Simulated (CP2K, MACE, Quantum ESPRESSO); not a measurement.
# Pressure against volume in a static frame of amorphous polyoxymethylene (as short chains C9O8H20) from 400 K (111 atoms), MACE MPA-0 medium

Density of this cell: 1.23 g/cm³. The cell holds 111 atoms: 27 C, 24 O and 60 H. Cell: a = 10.111 Å, b = 10.111 Å, c = 10.111 Å, α = 90.0°, β = 90.0°, γ = 90.0°. 3 polyoxymethylene chains of 7 units with methyl end groups placed at random, at 1.24 g/cm³; overlaps pushed apart, then 20 ps at 800 K with MMFF94 bonds, angles, torsions, charges and radii (Halgren, J. Comput. Chem. 17, 490 (1996)) in harmonic and 12-6 forms. Snapshot after 30 ps at 400 K and fixed volume. Then the atoms were relaxed with MACE MPA-0 medium in the fixed cell. Then the atoms were relaxed with CP2K double zeta, PBE+D3(BJ).

Calculated with MACE MPA-0 medium: MACE MPA-0 medium, trained on PBE(+U) plane-wave data, no dispersion term. The unchanged cell has V0 = 9.3121 Å³ an atom and P0 = 2.381 GPa. It is scaled evenly, and CP2K double zeta, PBE+D3(BJ) relaxes the atoms at each volume before the single point.

| volume (Å³/atom) | pressure (GPa) |
| --- | --- |
| 8.7534 | 3.910 |
| 9.0327 | ? |
| 9.5914 | 1.641 |
| 9.8708 | 1.190 |

**Question.** Fit a second-order expansion in ln V to the rows given and interpolate to the withheld row.

**Working.**

To second order in u = ln(V/V0), P = P0 − B u + ½ B B′ u², with B the bulk modulus at V0 and B′ its pressure derivative. So v = (P − P0)/u is a line in u, with intercept −B and slope ½ B B′.

| u | v (GPa) |
| --- | --- |
| -0.0618754 | -24.7158 |
| 0.0295588 | -25.0450 |
| 0.0582689 | -20.4363 |

With n = 3: mean u = 0.00865077, mean v = -23.3990, Σ(u − ū)² = 0.0078730, Σ(u − ū)(v − v̄) = 0.20546. Slope b = 0.20546 / 0.0078730 = 26.096; intercept a = v̄ − b ū = -23.625.

So B = 23.6 GPa and B′ = 2b/B = 2.2. At the withheld volume u = -0.03046, v = a + b u = -24.42 GPa, and P = P0 + u v.

Prediction at 9.0327: 3.125 GPa. The run gave 3.074 GPa, so the fit is high by 0.051 GPa (1.7 % of the value).

B′ = 2.2 rests on three points. Among the rows given, the largest miss of the fit is at 9.8708, by 0.097 GPa (3.6 % of the range of the table).

Limits: Static cells at zero temperature, with the cell shape held. Some relaxations stopped short of their force threshold. The atoms follow CP2K double zeta, PBE+D3(BJ), not this level's own minimum.

Measured cost of this study's runs, whether or not they are used above (H20C9O8, 111 atoms), on shared hosts:

| program | run | level | k-mesh | basis | hardware | runs | wall time |
| --- | --- | --- | --- | --- | --- | --- | --- |
| CP2K | relaxation | PBE+D3(BJ) | 1×1×1 | DZVP-MOLOPT-SR-GTH | 4 MPI ranks of Arm Neoverse V2 | 2 | 13 to 16 min each |
| CP2K | relaxation (not converged) | PBE+D3(BJ) | 1×1×1 | DZVP-MOLOPT-SR-GTH | 4 MPI ranks of Arm Neoverse V2 | 3 | 15 to 16 min each |

[Hosts, paths, dates, database ids (printed as entryN), source tags and the programs' standing remarks are cut or masked in the printed files.]

[The MMFF94 radii named for the starting cell were scaled by 0.96; in molecules described by MMFF94, hydrogen bound to N, O or S took a small fixed 12-6 site in their place.]

[This study's Quantum ESPRESSO runs used version 7.5.]
